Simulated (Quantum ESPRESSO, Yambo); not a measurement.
SiC (P6_3mc), treated twice.

```
Si C
1.0
     3.07351    0.00000    0.00000
    -1.53676    2.66174    0.00000
     0.00000    0.00000    5.04525
Si C
2 2
Cartesian
  0.0000 1.7745 2.5206
  1.5368 0.8872 5.0432
  0.0000 1.7745 4.4166
  1.5368 0.8872 1.8940
```

The cell and positions are those that the Materials Project relaxed with its own functionals (PBE, PBE+U or r2SCAN), kept fixed.

The first (Yambo, G0W0 on PBE, norm-conserving files, 3×3×4 mesh, 206 bands, screening to 231.3 eV, Godby-Needs plasmon pole) moved the gap on the mesh from 2.28 eV to 3.01 eV.

Q: What gap does the second give (Yambo, one-shot Hartree-Fock on PBE, norm-conserving files, 3×3×4 mesh, 206 bands, static)?

9.46 eV, that is +6.46 eV from the first. Without screening, exchange opens the gap far too much.

The 3×3×4 mesh is coarse for this cell, which bears on the long-range parts of exchange and screening.

Measured cost of this study's runs, whether or not they are used above (SiC, 4 atoms, cutoff 74 Ry), all on 4 MPI ranks of Arm Neoverse V1, shared host:

| program | run | level | k-mesh | bands | wall time |
| --- | --- | --- | --- | --- | --- |
| Quantum ESPRESSO's pw.x | SCF | PBE | 6×6×4 | – | 5.1 s |
| Quantum ESPRESSO's pw.x | states at fixed density | PBE | 3×3×4 | 495 | 82 s |

Each time is that of one step. Some steps read the files of earlier runs, which need not all be listed here.

[Paths, hosts, dates, memory and timing lines, banners, echoed tables and standing remarks are left out of the program output.]

[Logs are printed without paths, hosts, clocks, repeated set-up lines and the standing remarks that a program may print on its own settings, such as how far it seeks lower states.]

[Runs of the session that timed out or met a known fault of the program may be left out.]

[Hosts, paths, dates, database ids (printed as entryN), source tags and the programs' standing remarks are cut or masked in the printed files.]

[This study's Quantum ESPRESSO runs used version 7.5.]
